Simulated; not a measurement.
# The hydrogen interstitial H_i (bond centre, by O) in In2O3 (R-3c) at charge 0

Wanted: the geometry of H_i (bond centre, by O) at charge 0 in In2O3 (R-3c), and the states that it brings. We take a cell of 80 host atoms with 1 H put in.

Method: plane-wave PAW DFT, r2SCAN; relaxation and single points of a defect supercell.

**1. Starting point**

The cell holds 81 atoms: 32 In, 48 O and 1 H. Its edges and angles: a = 11.607 Å, b = 11.607 Å, c = 11.607 Å, α = 56.7°, β = 56.7°, γ = 56.7°. It derives from In2O3 (space group R-3c). Nearest the centre at fractional (0.601, 0.277, 0.703): H81 at 0.00 Å, O55 at 1.06 Å, In53 at 1.07 Å, O18 at 2.40 Å, O50 at 2.50 Å, In11 at 2.59 Å, O57 at 2.61 Å, O56 at 2.61 Å.

As a file:

```xyz
81
Lattice="5.5087 3.1804 9.7090 -5.5087 3.1804 9.7090 0.0000 -6.3609 9.7090" Properties=species:S:1:pos:R:3 pbc="T T T"
In    0.0000    0.0000    9.3634
In    0.0000    0.0000   12.4819
In    0.0000    0.0000    5.2001
In    0.0000    0.0000    2.0816
O    -1.9374   -0.1753    6.0681
O     0.8169    1.7655    6.0681
O     1.1205   -1.5902    6.0681
O     1.9374    0.1753    8.4954
O    -1.1205    1.5902    8.4954
O    -0.8169   -1.7655    8.4954
In    0.0000   -3.1804   14.2179
In    0.0000   -3.1804   17.3364
In    0.0000   -3.1804   10.0546
In    0.0000   -3.1804    6.9361
O    -1.9374   -3.3557   10.9226
O     0.8169   -1.4149   10.9226
O     1.1205   -4.7707   10.9226
O     1.9374   -3.0052   13.3499
O    -1.1205   -1.5902   13.3499
O    -0.8169   -4.9460   13.3499
In   -2.7543    1.5902   14.2179
In   -2.7543    1.5902   17.3364
In   -2.7543    1.5902   10.0546
In   -2.7543    1.5902    6.9361
O    -4.6918    1.4149   10.9226
O    -1.9374    3.3557   10.9226
O    -1.6338    0.0000   10.9226
O    -0.8169    1.7655   13.3499
O    -3.8749    3.1804   13.3499
O    -3.5713   -0.1753   13.3499
In   -2.7543   -1.5902   19.0724
In   -2.7543   -1.5902   22.1909
In   -2.7543   -1.5902   14.9091
In   -2.7543   -1.5902   11.7906
O    -4.6918   -1.7655   15.7771
O    -1.9374    0.1753   15.7771
O    -1.6338   -3.1804   15.7771
O    -0.8169   -1.4149   18.2044
O    -3.8749    0.0000   18.2044
O    -3.5713   -3.3557   18.2044
In    2.7543    1.5902   14.2179
In    2.7543    1.5902   17.3364
In    2.7543    1.5902   10.0546
In    2.7543    1.5902    6.9361
O     0.8169    1.4149   10.9226
O     3.5713    3.3557   10.9226
O     3.8749    0.0000   10.9226
O     4.6918    1.7655   13.3499
O     1.6338    3.1804   13.3499
O     1.9374   -0.1753   13.3499
In    2.7543   -1.5902   19.0724
In    2.7543   -1.5902   22.1909
In    2.7543   -1.5902   14.9091
In    2.7543   -1.5902   11.7906
O     0.8169   -1.7655   15.7771
O     3.5713    0.1753   15.7771
O     3.8749   -3.1804   15.7771
O     4.6918   -1.4149   18.2044
O     1.6338    0.0000   18.2044
O     1.9374   -3.3557   18.2044
In    0.0000    3.1804   19.0724
In    0.0000    3.1804   22.1909
In    0.0000    3.1804   14.9091
In    0.0000    3.1804   11.7906
O    -1.9374    3.0052   15.7771
O     0.8169    4.9460   15.7771
O     1.1205    1.5902   15.7771
O     1.9374    3.3557   18.2044
O    -1.1205    4.7707   18.2044
O    -0.8169    1.4149   18.2044
In    0.0000    0.0000   23.9269
In    0.0000    0.0000   27.0454
In    0.0000    0.0000   19.7636
In    0.0000    0.0000   16.6451
O    -1.9374   -0.1753   20.6316
O     0.8169    1.7655   20.6316
O     1.1205   -1.5902   20.6316
O     1.9374    0.1753   23.0589
O    -1.1205    1.5902   23.0589
O    -0.8169   -1.7655   23.0589
H     1.7855   -1.6781   15.3435
```

Screening for the image-charge correction: ε∞ = (5.22, 5.22, 4.98), ε0 = (12.14, 12.14, 15.15), computed on the host (DFPT, PBEsol, on the r2SCAN cell), and a cell off the functional's own equilibrium shifts the ionic part.

The cell's shortest repeat is 11.0 Å.

The total moment is held at 1 μB.

**2. Geometry, r2SCAN**

Each atom starts 0.05 Å or so off its site in a random direction. Forces are taken at one point at (¼, ¼, ¼). The electron count is odd, so at least one spin is unpaired; this run locks the moment at 1 μB.

The input, q0_M1.relax/input.yaml:

```yaml
crystal:
  lattice:
    - [2.75434774, 1.59022343, 4.85449674]
    - [-2.75434774, 1.59022343, 4.85449674]
    - [0.0, -3.1804468, 4.85449676]
  atoms:
    - { symbol: In, position: [0.64293421, 0.64293421, 0.64293421] }
    - { symbol: In, position: [0.85706579, 0.85706579, 0.85706579] }
    - { symbol: In, position: [0.35706579, 0.35706579, 0.35706579] }
    - { symbol: In, position: [0.14293421, 0.14293421, 0.14293421] }
    - { symbol: O, position: [0.04658888, 0.75, 0.45341112] }
    - { symbol: O, position: [0.75, 0.45341112, 0.04658888] }
    - { symbol: O, position: [0.45341112, 0.04658888, 0.75] }
    - { symbol: O, position: [0.95341112, 0.25, 0.54658888] }
    - { symbol: O, position: [0.54658888, 0.95341112, 0.25] }
    - { symbol: O, position: [0.25, 0.54658888, 0.95341112] }
  supercell: [2, 2, 2]
  defects:
    - { interstitial: { symbol: H, position: [0.600903, 0.276779, 0.702655] } }
basis:
  ecutwfc: 500
  xc_grid: 2
hamiltonian:
  xc: r2scan
  pseudopotentials: { kind: paw, paw: { folder: soft_1 } }
kpoints:
  mp_grid: { grid: [1, 1, 1], shift: [0.25, 0.25, 0.25] }
magnetization:
  spin_polarized: true
  initial_magnetization: 1
  spin_locking: { lock_magnetization: hard }
scf:
  occupations: { method: fixed }
  max_iter: 80
output:
  forces: true
  charged_corrections:
    epsilon: [5.22, 5.22, 4.98]
    static_epsilon: [12.14, 12.14, 15.15]
relax:
  f_tol: 0.02
  max_steps: 80
  random_displacement: { amplitude: 0.05, seed: 7464 }
checkpoint:
  write: "../q0_M1.relax.run"
  compress: false
  write_wavefunctions: true
  write_every: 100000
```

Run with:

```
> dft run input.yaml --threads 4 --pin off --max-ram 15073MiB --backend cpu --events-out ev --progress --plain --runs-dir out
```

Numbers of over 12 decimals in the logs are rounded to 6 here.

Output:

```text
[... repeated set-up lines and file paths are left out, and long positions are rounded to six places ...]
Warning: This run holds its total moment fixed (magnetization.spin_locking.lock_magnetization: hard) and mixes its density by anderson or broyden (scf.mixing.algorithm, typed or taken by auto). [...]
Engine: dft, aarch64-unknown-linux-gnu
Pseudopotentials: kind: paw
Pseudopotential: In, paw, valence charge 13, recommended cutoff 500 eV (meta_gga), soft_1/In.paw
Pseudopotential: O, paw, valence charge 6, recommended cutoff 500 eV (meta_gga), soft_1/O.paw
Pseudopotential: H, paw, valence charge 1, recommended cutoff 500 eV (meta_gga), soft_1/H.paw
Functional definition: r2SCAN
  parameter k0 = 0.174
  parameter k1 = 0.065
  parameter a1 = 4.9479
  exchange = r2scan_x(k0 = k0, k1 = k1, a1 = a1)
  correlation = r2scan_c
Crystal: 81 atoms, lattice volume = 1020.616 Å³
Basis set: ecut = 500 eV, 25859 PW (Γ), exchange–correlation on 180×180×180 points (8 copies of the dense FFT grid, shifted against one another)
Bands: 434, of which v1, the nominal top of the filled ones, is band 353 counted from 1 (352 counted from 0)
Symmetry: 1 space group operations
k-points: 1
Non-local potential: In, projectors of the file, l = 0: 2, l = 1: 2, l = 2: 2, l = 3: 1
Non-local potential: O, projectors of the file, l = 0: 2, l = 1: 2, l = 2: 1
Non-local potential: H, projectors of the file, l = 0: 2, l = 1: 1
PAW form: soft (Blöchl's): semilocal exchange-correlation on the pseudo side does not see the compensation charge
PAW frozen core: In, regenerated for the run's functional (the file was generated under x = pbe(κ = 0.804, μ = 0.219515), c = pbe(β = 0.066725))
PAW frozen core: O, regenerated for the run's functional (the file was generated under x = pbe(κ = 0.804, μ = 0.219515), c = pbe(β = 0.066725))
PAW one-centre angular grid: In, 590 points (default); XC on 160 Gauss nodes
PAW one-centre angular grid: O, 302 points (default); XC on 160 Gauss nodes
PAW one-centre angular grid: H, 302 points (default); XC on 160 Gauss nodes
Initial density: superposition of atomic densities (chi_scale 0.1, normalization cell, long waves kept (reshape's long-wave potential 0.06 eV rms))
Starting moments: Σ|m| = 1 μB on 81 of 81 sites
Initial wavefunctions: pseudopotential atomic-orbital guess
Functional: x = r2scan, c = r2scan; τ floored in thin density (d = 2e-4 eV/Å³)
SCF iter   1: F=—  HF=-206903.502938 eV  |F-HF|=—  |Δ(HF+E_count)|=         —  Δρ=3.78e-2 (↑3.66e-2 ↓3.78e-2)  dr2=4.17e1  dr2_τ=9.83e-1  dr2_m=4.46e-3  M=1.000 μB ∫|m|=1.016 μB  β_m=1.20  ethr=3.10e-3  ⟨swp⟩=4.0  Hψ=3262  notcnv=0  defer=158
preconditioner: auto → Resta (q_TF=auto, 2.565 Å⁻¹)  ε∞=4.0  [insulator: Δε(μ)=1.717 eV  Ē_g=17.934 eV  n_scr=294 (ndim 8)  ℏωp=30.9 eV  f_vac=0.000  ε∞_Penn≈4.0]
spin=Collinear: Resta preconditioning applied to the charge; magnetization (m = ρ↑ − ρ↓) channel mixes plain (no charge-response kernel on spin).
SCF iter   2: F=—  HF=-206900.274038 eV  |F-HF|=—  |Δ(HF+E_count)|=    3.23e0  Δρ=2.60e-2 (↑2.60e-2 ↓2.59e-2)  dr2=1.96e1  dr2_τ=1.20e-1  dr2_m=3.14e-4  M=1.000 μB ∫|m|=1.071 μB  β_m=1.20  ethr=3.10e-3  ⟨swp⟩=2.5  Hψ=1298  notcnv=0  defer=159  κ⁻¹=1.0e0(r=1)
SCF iter   3: F=—  HF=-206898.211269 eV  |F-HF|=—  |Δ(HF+E_count)|=    2.06e0  Δρ=9.50e-3 (↑9.50e-3 ↓9.47e-3)  dr2=2.25e0  dr2_τ=3.30e-2  dr2_m=9.18e-4  M=1.000 μB ∫|m|=1.079 μB  β_m=1.20  ethr=2.78e-3  ⟨swp⟩=2.5  Hψ=1423  notcnv=0  defer=158  κ⁻¹=8.2e-2(r=2)
SCF iter   4: F=—  HF=-206897.957599 eV  |F-HF|=—  |Δ(HF+E_count)|=   2.54e-1  Δρ=4.28e-3 (↑4.24e-3 ↓4.28e-3)  dr2=4.02e-1  dr2_τ=8.69e-3  dr2_m=9.06e-5  M=1.000 μB ∫|m|=1.104 μB  β_m=1.20  ethr=3.20e-4  ⟨swp⟩=2.0  Hψ=1603  notcnv=0  defer=159  κ⁻¹=9.0e-3(r=3)
SCF iter   5: F=—  HF=-206898.036332 eV  |F-HF|=—  |Δ(HF+E_count)|=   7.87e-2  Δρ=1.41e-3 (↑1.38e-3 ↓1.41e-3)  dr2=5.72e-2  dr2_τ=7.85e-4  dr2_m=1.44e-4  M=1.000 μB ∫|m|=1.088 μB  β_m=1.20  ethr=5.71e-5  ⟨swp⟩=3.0  Hψ=1426  notcnv=0  defer=159  κ⁻¹=4.5e-4(r=4)
SCF iter   6: F=—  HF=-206898.067090 eV  |F-HF|=—  |Δ(HF+E_count)|=   3.08e-2  Δρ=6.28e-4 (↑6.28e-4 ↓5.98e-4)  dr2=7.50e-3  dr2_τ=1.81e-4  dr2_m=2.27e-4  M=1.000 μB ∫|m|=1.085 μB  β_m=1.20  ethr=8.11e-6  ⟨swp⟩=3.0  Hψ=1426  notcnv=0  defer=159  κ⁻¹=1.3e-4(r=5)
SCF iter   7: F=—  HF=-206898.067491 eV  |F-HF|=—  |Δ(HF+E_count)|=   4.01e-4  Δρ=3.25e-4 (↑3.09e-4 ↓3.25e-4)  dr2=2.59e-3  dr2_τ=4.10e-5  dr2_m=8.89e-6  M=1.000 μB ∫|m|=1.088 μB  β_m=1.20  ethr=1.06e-6  ⟨swp⟩=2.5  Hψ=1424  notcnv=0  defer=159  κ⁻¹=7.1e-5(r=6)
SCF iter   8: F=—  HF=-206898.067147 eV  |F-HF|=—  |Δ(HF+E_count)|=   3.43e-4  Δρ=1.08e-4 (↑9.60e-5 ↓1.08e-4)  dr2=4.11e-4  dr2_τ=4.86e-6  dr2_m=4.15e-6  M=1.000 μB ∫|m|=1.087 μB  β_m=1.20  ethr=3.67e-7  ⟨swp⟩=2.0  Hψ=1337  notcnv=0  defer=159  κ⁻¹=1.8e-5(r=7)
SCF iter   9: F=—  HF=-206898.067380 eV  |F-HF|=—  |Δ(HF+E_count)|=   2.33e-4  Δρ=5.37e-5 (↑5.37e-5 ↓5.27e-5)  dr2=8.35e-5  dr2_τ=1.58e-6  dr2_m=8.85e-7  M=1.000 μB ∫|m|=1.087 μB  β_m=1.20  ethr=5.83e-8  ⟨swp⟩=2.0  Hψ=1356  notcnv=0  defer=159  κ⁻¹=2.7e-6(r=8)
SCF iter  10: F=—  HF=-206898.067453 eV  |F-HF|=—  |Δ(HF+E_count)|=   7.38e-5  Δρ=2.60e-5 (↑2.56e-5 ↓2.60e-5)  dr2=1.51e-5  dr2_τ=4.20e-7  dr2_m=2.12e-7  M=1.000 μB ∫|m|=1.087 μB  β_m=1.20  ethr=1.18e-8  ⟨swp⟩=2.5  Hψ=1587  notcnv=0  defer=159  κ⁻¹=6.2e-7(r=8)
SCF iter  11: F=-206898.067450 eV  HF=-206898.067451 eV  |F-HF|=5.99e-7  |Δ(HF+E_count)|=   2.41e-6  Δρ=1.11e-5 (↑1.08e-5 ↓1.11e-5)  dr2=3.23e-6  dr2_τ=6.27e-8  dr2_m=2.68e-8  M=1.000 μB ∫|m|=1.087 μB  ethr=1.42e-9  ⟨swp⟩=4.0  Hψ=2705  notcnv=0
SCF 1 converged in 11 iterations: F = -206898.067450 eV  dr2 = 3.23e-6
  greatest PAW one-centre occupation: 0.991 electrons in one spin orbital (limit 2), on the In atom at site 52 (counted from 0), in its partial waves of l = 2
relax step   1: F+E_penalty+E_count = -206898.06745046 eV  Δ(F+E_penalty+E_count) = +0.000e0 eV  max|allowed force component| = 3.035e1 eV/Å  Δτ_max = 0.0000 Å  (11 SCF iters, dr2 threshold 1.00e-5 eV, accepted)
[... the SCF cycles and remarks between the steps are left out from here to the last step ...]
relax step   2: F+E_penalty+E_count = -206905.02281075 eV  Δ(F+E_penalty+E_count) = -6.955e0 eV  max|allowed force component| = 1.019e1 eV/Å  Δτ_max = 0.1781 Å  (10 SCF iters, dr2 threshold 1.00e-4 eV, accepted)
relax step   3: F+E_penalty+E_count = -206907.08467805 eV  Δ(F+E_penalty+E_count) = -2.062e0 eV  max|allowed force component| = 3.118e0 eV/Å  Δτ_max = 0.1757 Å  (7 SCF iters, dr2 threshold 1.00e-4 eV, accepted)
[...]
relax step  10: F+E_penalty+E_count = -206908.75160847 eV  Δ(F+E_penalty+E_count) = -8.520e-2 eV  max|allowed force component| = 5.724e-1 eV/Å  Δτ_max = 0.1289 Å  (7 SCF iters, dr2 threshold 1.00e-4 eV, accepted)
relax step  11: F+E_penalty+E_count = -206908.76446144 eV  Δ(F+E_penalty+E_count) = -1.285e-2 eV  max|allowed force component| = 7.117e-2 eV/Å  Δτ_max = 0.1252 Å  (6 SCF iters, dr2 threshold 5.41e-5 eV, accepted)
relax step  12: F+E_penalty+E_count = -206908.76417404 eV  Δ(F+E_penalty+E_count) = +2.874e-4 eV  max|allowed force component| = 1.039e-1 eV/Å  Δτ_max = 0.0395 Å  (9 SCF iters, rejected (line search))
relax step  13: F+E_penalty+E_count = -206908.76601494 eV  Δ(F+E_penalty+E_count) = -1.554e-3 eV  max|allowed force component| = 1.992e-2 eV/Å  Δτ_max = 0.0194 Å  (8 SCF iters, accepted)
relax step  14: F+E_penalty+E_count = -206908.76624113 eV  Δ(F+E_penalty+E_count) = -2.262e-4 eV  max|allowed force component| = 5.277e-2 eV/Å  Δτ_max = 0.0281 Å  (8 SCF iters, accepted)
SCF iter   1: F=—  HF=-206908.764750 eV  |F-HF|=—  |Δ(HF+E_count)|=         —  Δρ=6.47e-5 (↑6.37e-5 ↓6.47e-5)  dr2=9.24e-5  dr2_τ=1.63e-4  dr2_m=1.68e-8  M=1.000 μB ∫|m|=1.083 μB  β_m=1.20  ethr=3.82e-8  ⟨swp⟩=5.0  Hψ=2609  notcnv=0  defer=159
SCF iter   2: F=—  HF=-206908.766363 eV  |F-HF|=—  |Δ(HF+E_count)|=   1.61e-3  Δρ=3.94e-5 (↑3.94e-5 ↓3.94e-5)  dr2=2.98e-5  dr2_τ=4.98e-7  dr2_m=8.19e-10  M=1.000 μB ∫|m|=1.083 μB  β_m=1.20  ethr=1.31e-8  ⟨swp⟩=2.0  Hψ=1631  notcnv=0  defer=150  κ⁻¹=1.0e0(r=1)
SCF iter   3: F=—  HF=-206908.766361 eV  |F-HF|=—  |Δ(HF+E_count)|=   1.84e-6  Δρ=2.14e-5 (↑2.14e-5 ↓2.14e-5)  dr2=8.51e-6  dr2_τ=1.81e-7  dr2_m=2.03e-10  M=1.000 μB ∫|m|=1.083 μB  β_m=1.20  ethr=4.23e-9  ⟨swp⟩=2.0  Hψ=1360  notcnv=0  defer=150  κ⁻¹=4.2e-2(r=2)
SCF iter   4: F=—  HF=-206908.766363 eV  |F-HF|=—  |Δ(HF+E_count)|=   1.48e-6  Δρ=8.10e-6 (↑8.10e-6 ↓8.08e-6)  dr2=1.71e-6  dr2_τ=3.10e-8  dr2_m=7.28e-11  M=1.000 μB ∫|m|=1.083 μB  β_m=1.20  ethr=1.21e-9  ⟨swp⟩=2.0  Hψ=1360  notcnv=0  defer=150  κ⁻¹=2.9e-3(r=3)
SCF iter   5: F=—  HF=-206908.766363 eV  |F-HF|=—  |Δ(HF+E_count)|=   7.08e-7  Δρ=3.35e-6 (↑3.35e-6 ↓3.35e-6)  dr2=4.86e-7  dr2_τ=4.44e-9  dr2_m=6.80e-11  M=1.000 μB ∫|m|=1.083 μB  β_m=1.20  ethr=2.42e-10  ⟨swp⟩=3.0  Hψ=1413  notcnv=0  defer=150  κ⁻¹=3.8e-4(r=4)
SCF iter   6: F=-206908.766363 eV  HF=-206908.766363 eV  |F-HF|=7.80e-9  |Δ(HF+E_count)|=   7.07e-8  Δρ=1.20e-6 (↑1.16e-6 ↓1.20e-6)  dr2=6.55e-8  dr2_τ=5.00e-10  dr2_m=1.10e-10  M=1.000 μB ∫|m|=1.083 μB  ethr=1.42e-11  ⟨swp⟩=3.0  Hψ=2657  notcnv=0
SCF 15 converged in 6 iterations: F = -206908.766363 eV  dr2 = 6.55e-8
relax step  15: F+E_penalty+E_count = -206908.76636333 eV  Δ(F+E_penalty+E_count) = -1.222e-4 eV  max|allowed force component| = 1.907e-3 eV/Å  Δτ_max = 0.0024 Å  (6 SCF iters, accepted)
NSCF: frozen V_eff on 1 k-points
the band table was solved once a step of the walk had ended and its energy, with any forces and stress, was formed, with the checks that follow a solve (3342 applications of the Hamiltonian). They found nothing against the state; [...]
iter 1 solved again at ethr=9.29e-12 eV; its pass at ethr=3.10e-3 eV (dr2=6.55e-8 eV) is discarded
SCF iter   1: F=—  HF=-206908.766363 eV  |F-HF|=—  |Δ(HF+E_count)|=         —  Δρ=1.20e-6 (↑1.16e-6 ↓1.20e-6)  dr2=6.56e-8  dr2_τ=4.99e-10  dr2_m=1.10e-10  M=1.000 μB ∫|m|=1.083 μB  β_m=1.20  ethr=9.29e-12  ⟨swp⟩=1.0  Hψ=2414  notcnv=0
SCF iter   2: F=-206908.766363 eV  HF=-206908.766363 eV  |F-HF|=2.04e-10  |Δ(HF+E_count)|=   1.40e-9  Δρ=8.24e-7 (↑8.24e-7 ↓8.24e-7)  dr2=3.57e-8  dr2_τ=2.72e-10  dr2_m=3.20e-12  M=1.000 μB ∫|m|=1.083 μB  ethr=9.29e-12  ⟨swp⟩=3.0  Hψ=1791  notcnv=0
SCF 16 converged in 2 iterations: F = -206908.766363 eV  dr2 = 3.57e-8
NSCF: frozen V_eff on 1 k-points
the band table was solved once a step of the walk had ended and its energy, with any forces and stress, was formed, with the checks that follow a solve (2381 applications of the Hamiltonian). They found nothing against the state; [...]
SCF converged after 2 iterations
Stability not checked: this state was not tested for a lower state beside it, because the mixer in use, unlike msr1, does not test its closes by its own steps (another_mixer; see scf.mixing.algorithm and scf.lower_state_search)
Magnetization: 1.0000 μB (353.0000 up, 352.0000 down)
Absolute magnetization: 1.0515 μB (∫|ρ↑−ρ↓|, with the PAW one-centre terms)
Spin contamination: 0.0001 ħ² per cell (⟨S²⟩ above its minimum at these occupations)
Per-site moments (μB) at R_I (Å): [(0.00390947, 0.874872), (0.00425795, 0.876686), (0.00404156, 0.874061), [... 78 left out ...]
Free energy (F): -206908.766363 eV
Harris-Foulkes:  -206908.766363 eV  (|F-HF|=2.04e-10)
Internal energy: -206908.766363 eV  (E = F + TS)
E sigma→0 (E₀):  -206908.766363 eV
Fermi energy:    10.695700 (↑ 10.695700, ↓ 8.495975) eV
--- Per-component energies (eV) ---
  E_band       = -206.749670
  E_kinetic    = 15229.241820
  E_local      = -45149.726401  (includes V_loc(G=0)·N_el)
  E_nonlocal   = 13060.924878
  E_hartree    = 17794.005792
  E_xc         = -7578.363431
  E_vxc        = -7869.597522  (∫ρ·V_xc dr)
  E_paw        = -143613.883947  (= ΣΔE_a)
  E_vpaw       = -11572.840722  (= ΣTr[D̂ρ^β])
  E_aug_tail   = 0.009505  (compensation charges beyond the density's cutoff)
  E_vtau       = 507.229429  (kinetic-family band-sum trace: ∫τ·v_τ [+ j·A + Jᵃ·Aᵃ] dr)
  E_ewald      = -56680.338992
  E_core_change = 29.364413  (= ΣΔE_core)
  E_smearing   = -0.000000  (= −TS)
  E_closure    = -0.000000  (closes the sum)
  Σ components = -206908.766363   (vs F -206908.766363, Δ=0.00e0)
--- Forces (eV/Å), atoms counted from 1 ---
  atom   1  In     0.00024964    -0.00002398    -0.00009566
  atom   2  In    -0.00005020    -0.00002161    -0.00036271
  [... 8 atoms left out ...]
  atom  11  In     0.00019747    -0.00064229     0.00007496
  atom  12  In    -0.00003349    -0.00111566     0.00135746
  [... 5 atoms left out ...]
  atom  18  O      0.00051458     0.00046879     0.00035664
  [... 31 atoms left out ...]
  atom  50  O     -0.00024422     0.00009901     0.00055267
  [... 2 atoms left out ...]
  atom  53  In    -0.00046396    -0.00004378     0.00028740
  [... 1 atom left out ...]
  atom  55  O      0.00188458     0.00168418    -0.00155050
  atom  56  O     -0.00013432     0.00003522     0.00015510
  atom  57  O      0.00015052     0.00035118    -0.00028370
  [... 16 atoms left out ...]
  atom  74  In    -0.00073852     0.00038627     0.00075620
  [... 6 atoms left out ...]
  atom  81  H     -0.00053527    -0.00003017     0.00001432
  max |Σ_I F_I| component: 7.54e-4 eV/Å
--- Band table (eV) ---
  k-point 0 ↑: bands = ["-11.7739", "-9.9325", "-9.6824", "-9.6248", [... 426 left out ...] "19.8402", "19.8708", "19.9115", "20.0549"]
  k-point 0 ↓: bands = ["-11.7609", "-9.9172", "-9.6673", "-9.6101", [... 426 left out ...] "19.8736", "19.9025", "19.9433", "20.0882"]
--- Relaxed structure (15 steps of the walk, 14 accepted, 0 SCFs on fresh bases) ---
  F+E_penalty+E_count = -206908.76636333 eV   max|allowed force component| = 1.907e-3 eV/Å
  atoms:
    - { symbol: In, position: [0.319124, 0.320775, 0.325013] }
    - { symbol: In, position: [0.429337, 0.427801, 0.427522] }
    [... 8 atoms left out ...]
    - { symbol: In, position: [0.316515, 0.317081, 0.826423] }
    - { symbol: In, position: [0.415224, 0.437434, 0.941207] }
    [... 5 atoms left out ...]
    - { symbol: O, position: [0.476319, 0.126423, 0.770770] }
    [... 31 atoms left out ...]
    - { symbol: O, position: [0.626554, 0.269477, 0.473634] }
    [... 2 atoms left out ...]
    - { symbol: In, position: [0.687218, 0.162214, 0.668992] }
    [... 1 atom left out ...]
    - { symbol: O, position: [0.550977, 0.365325, 0.721417] }
    - { symbol: O, position: [0.875507, 0.224332, 0.521006] }
    - { symbol: O, position: [0.726267, 0.023004, 0.870965] }
    [... 16 atoms left out ...]
    - { symbol: In, position: [0.573537, 0.581805, 0.563935] }
    [... 6 atoms left out ...]
    - { symbol: H, position: [0.614800, 0.330843, 0.772879] }
```

Run time: 19 min. Hardware: 4 threads of Arm Neoverse V2, shared host; peak memory 6.7 GiB; 76 min of CPU time.

The steps of the relaxation:

```csv
step,energy less that of the first step (eV),largest force component (eV/Å)
1,0.0000,30.3451
2,-6.9554,10.1935
3,-9.0172,3.1183
4,-9.6518,0.9455
5,-9.8385,1.1305
6,-10.0195,0.8797
7,-10.2142,1.5099
8,-10.4344,1.6078
9,-10.5990,1.4090
10,-10.6842,0.5724
11,-10.6970,0.0712
12,-10.6967,0.1039
13,-10.6986,0.0199
14,-10.6988,0.0528
15,-10.6989,0.0019
```

Relaxation step 12 was tried and not accepted.

The atoms that moved most (Å, from the sites as typed, ahead of the random displacement, the mean shift of all atoms taken out):

```csv
atom,dx,dy,dz,length
H81,-0.217,-0.233,1.342,1.380
O55,0.210,0.088,0.124,0.259
In53,0.142,0.034,-0.166,0.221
In12,-0.118,-0.097,0.081,0.173
O60,-0.038,0.099,-0.106,0.150
O79,0.058,-0.039,-0.105,0.127
In74,-0.042,0.085,0.048,0.106
O9,-0.057,-0.088,0.001,0.104
```

The largest force component ends at 0.0019 eV/Å, within the tolerance of 0.02 eV/Å. The energy fell by 10.70 eV, counted from the randomly displaced start.

Neighbours of H81 at the end:

```csv
atom,distance (Å)
O55,0.982
O60,1.979
In12,2.291
In53,2.380
O59,2.447
In74,2.564
In51,2.716
O57,2.794
O38,2.848
```

[end of part 1 of 2]

[Logs are printed without paths, hosts, clocks, repeated set-up lines and the standing remarks that a program may print on its own settings, such as how far it seeks lower states.]

[Hosts, paths, dates, database ids (printed as entryN), source tags and the programs' standing remarks are cut or masked in the printed files.]

[A defect's name tells the site on which it was built; relaxed atoms can leave that site.]

[For some hosts the program warned that the k-mesh of the response run may be too coarse for force constants and the static dielectric constant; such warnings are not shown here.]
